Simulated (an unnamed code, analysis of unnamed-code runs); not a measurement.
# Hole hopping in wolframite-type MnMoO₄: reorganisation energy, crossing barrier and mobility at 400 K

## Problem

A hole in MnMoO₄ of space group P2/c, the wolframite type, can trap itself in a distortion of the surrounding lattice. It then carries current by hopping, at a rate set by the barrier between neighbouring sites. Two structures were relaxed in a supercell of 48 atoms, with the hole on one site and on an equivalent site one lattice step away. The spins are in an antiferromagnetic order that leaves these two sites parallel. Let $x$ run from 0 to 1 along the straight line between them, with energies counted from the relaxed structure at $x=0$.

| quantity | symbol | value | unit | origin |
| --- | --- | --- | --- | --- |
| energy at x = 1/8 of the line between the two relaxed structures, carrier on the first site | $E(1/8)$ | 0.01195 | eV | computed [1] |
| the same at x = 1/4 | $E(1/4)$ | 0.04154 | eV | computed [1] |
| mass-weighted distance of the two structures | $\Delta Q$ | 2.417 | u^½ Å | computed [2] |
| distance of the two sites | $a$ | 4.813 | Å | computed [3] |
| temperature | $T$ | 400 | K | chosen condition |

[1] Computed: unnamed code, plane-wave PAW DFT, PBEsol+U; single point of a supercell at fixed charge in a uniform background.

[2] Computed: unnamed code, plane-wave PAW DFT, PBEsol+U; relaxation of all atoms of a supercell at fixed charge in a uniform background.

[3] Computed: unnamed-code runs, post-processed, energies of the points on the straight line between the two relaxed structures, PBEsol+U.

Constants: $e$ = 1.6022×10⁻¹⁹ C; $\hbar$ = 1.0546×10⁻³⁴ J s; $u$ = 1.6605×10⁻²⁷ kg; 4.1357 meV per THz; $k_B$ = 8.6173×10⁻⁵ eV/K.

A further computed point, at $x=\tfrac12$, has its lowest state found at 0.0839 eV.

1. Find the reorganisation energy from each of the two points near the first site, and the height at which the Marcus parabolas cross.
2. Find the effective frequency of the distortion, and the mobility at 400 K if the crossing height is the barrier.
3. What electronic coupling does the mid-point energy imply, and can that reading be trusted?
4. Which barrier should be used for the mobility?

## Two parabolas and their crossing

With the hole held on one site, the lattice is taken as harmonic, with equal stiffness for both sites:

$$E_A=\lambda x^2,\qquad E_B=\lambda(1-x)^2 .$$

The curves cross at $x=\tfrac12$, at height $\lambda/4$. If coupling is neglected near the first site, each computed point gives $\lambda=E(x)/x^2$:

$$\lambda_1=64\,E(1/8)=64\times0.01195\ \text{eV}=0.765\ \text{eV},$$

$$\lambda=16\,E(1/4)=16\times0.04154\ \text{eV}=0.665\ \text{eV}.$$

An error in the energy counts four times as much at the first point, so the second value is carried on. The drop from one value to the other may also mean that the profile is not a plain parabola, which is taken up below.

$$\frac{\lambda}{4}=\frac{0.665\ \text{eV}}{4}=0.166\ \text{eV}.$$

## Frequency of the distortion

In the mass-weighted coordinate the same parabola reads $\lambda=\tfrac12\omega^2\Delta Q^2$. With $\lambda$ in eV, $u$ in kg and $\Delta Q$ in $u^{1/2}$ Å, the factor $10^{-20}$ turns Å² into m², and $e$ converts between joules and electronvolts:

$$\hbar\omega=\frac{10^3}{2.417}\sqrt{\frac{2\times0.665\times(1.0546\times10^{-34})^2}{1.6605\times10^{-27}\times10^{-20}\times1.6022\times10^{-19}}}\ \text{meV}$$

$$=\frac{10^3}{2.417}\sqrt{\frac{1.479\times10^{-68}}{2.660\times10^{-66}}}\ \text{meV}=30.9\ \text{meV}.$$

The attempt frequency is

$$\nu=\frac{30.9\ \text{meV}}{4.1357\ \text{meV/THz}}=7.47\ \text{THz}.$$

## Mobility over the crossing height

If the hole follows the lattice whenever the barrier is reached, the hopping is adiabatic and the rate to each neighbour is $\Gamma=\nu\exp(-E_a/k_BT)$. Along a row of equivalent sites $D=a^2\Gamma$, and the Einstein relation gives $\mu=eD/k_BT$.

At 400 K, $k_BT=8.6173\times10^{-5}\times400=0.03447$ eV. The exponent is $-0.166/0.03447=-4.816$, and the Boltzmann factor is 0.008100. With $a$ in cm and $k_BT/e$ in volts,

$$\mu=\frac{(4.813\times10^{-8}\ \text{cm})^2\times7.47\times10^{12}\ \text{s}^{-1}}{0.03447\ \text{V}}\times0.008100=0.0041\ \text{cm}^2/(\text{V s}).$$

Taking $\lambda_1$ instead would raise the barrier to about 0.19 eV and roughly halve this mobility.

## Coupling from the mid-point

A coupling $t$ between the two site states splits the crossing and puts the lower branch at $\lambda/4-t$. To first order,

$$t\approx0.166-0.0839=0.0821\ \text{eV}.$$

The minima also sink, by $t^2/\lambda$, here about 0.01 eV. Since the energies are counted from a minimum, this raises the inferred coupling slightly.

| quantity | by hand | reference | unit | hand value less reference |
| --- | --- | --- | --- | --- |
| crossing height against the lowest state found at the mid-point | 0.166 | 0.0839 (a) | eV | +0.0821 |
| mobility, same law with the mid-point energy | 0.0041 | 0.044 (a) | cm²/(V s) | −0.0399 (factor 0.093) |

(a) Full calculation, as in [1].

## What the mid-point tells

The crossing height is about twice the computed mid-point energy. Both mobilities use the same $a$, $\nu$ and rate law, so their tenfold difference tests only the barrier. It is no check against a measured mobility.

The value of $t$ has a meaning only if the mid-point state is shared by both sites. Were it still on one site, the difference would measure anharmonicity alone. The energies show that the profile flattens: it rises by about 0.030 eV between $x=1/8$ and $1/4$, but by only about 0.042 eV over the next quarter, twice as long an interval. An uncoupled parabola would grow steeper up to the crossing. A point at $x=3/8$, also computed but not used above, shows where this happens: up to there the climb keeps about the same pace, and it slackens only in the last stretch before the mid-point. The full calculation shows the hole centred on manganese, and at the mid-point it is shared equally by the two sites, so coupling does play a part. Yet the change of magnetic moment on the two sites together is about a quarter smaller there than at the start. The hole state itself changes along the way, and the difference need not be coupling alone.

In a pure two-state picture, 0.0821 eV would be too low. Its lower branch is the mean of the two parabolas minus a convex term, so it rises from its minimum more slowly than either parabola. Coupling also draws the relaxed structures together. Both effects make $E(x)/x^2$ smaller than the true $\lambda$, which must then exceed even $\lambda_1$, and $t$ must exceed about 0.1 eV.

The cell also enters this value. It is only two site distances long in the direction of the hop, so each site meets a copy of its partner on either side, and the shared state gains from both contacts. The spin order enters as well. A hole passes most easily between sites of parallel spin, which is the case computed. At 400 K the order is expected to be lost, and between spins at random angles the coupling is weaker on average. The 0.0821 eV is thus a rough effective value for this cell and for parallel spins. It cannot be trusted as the coupling of one isolated pair of sites, nor as that of the crystal at 400 K.

## Which barrier, and how far to trust it

For adiabatic hopping between sites of parallel spin, the mid-point energy is the better barrier. A straight line need not be the easiest path, so 0.0839 eV is an upper bound at this level of calculation, in this cell and with this spin order, and the crossing height lies above it. With the same prefactor the mobility is then 0.044 cm²/(V s), or more if a lower path exists. Two things work the other way, the doubled contact between the sites and their parallel spins. Without the doubled contact, or with the spins disordered, the barrier would be higher and the mobility lower. The 400 K therefore enters the hopping law but not the magnetic state, and 0.044 cm²/(V s) is no prediction for the disordered crystal.

The choice of $U$ in PBEsol+U matters too. It controls how tightly the hole is trapped, and a barrier shift of 0.05 eV changes the mobility about fourfold at 400 K. All energies here belong to one fixed $U$ on the manganese d states. Its value is not listed and no other is compared, so the error from this choice stays open. The small cell also cuts off the far polarisation, which makes $\lambda$ too low. Finally, the result describes one hop direction, and not the shortest hop. In the wolframite structure the nearest manganese lies closer, along a zigzag chain, and in the order used here its spin is opposite. That hop is not treated, and once the spins are disordered it could be the faster one and govern the mobility of a crystal.

## Rule of thumb

For uncoupled parabolas, the mid-point energy is four times the energy at $x=1/4$. If the computed ratio is clearly smaller, as here where it is about two, $\lambda/4$ overstates the adiabatic barrier and the mid-point energy should replace it. The rule holds for equivalent sites and a mid-point state that belongs to the hop, and the barrier it gives is that of the spin order computed. The ratio alone does not separate coupling from anharmonicity.

Measured cost of this study's runs, whether or not they are used above (unnamed code, PBEsol+U, spin-polarised, MnMoO4, cutoff 420 eV), all on 8 threads of Arm Neoverse V1, shared host:

| run | atoms | charge | k-mesh | runs | wall time |
| --- | --- | --- | --- | --- | --- |
| cell relaxation | 12 | 0 | 6×5×6 | 1 | 3 min |
| relaxation of atoms | 48 | 0 | 1×1×1 | 1 | 22 s |
| relaxation of atoms | 48 | +1 | 1×1×1 | 2 | 38 s each |
| SCF, from a saved state | 48 | +1 | 1×1×1 | 4 | 6.8 to 9.5 s each |
| SCF | 48 | +1 | 1×1×1 | 1 | 11 s |

Each time is that of one step. Some steps read the files of earlier runs, which need not all be listed here.

[Starting structures of one or more of these runs were taken from the Materials Project.]
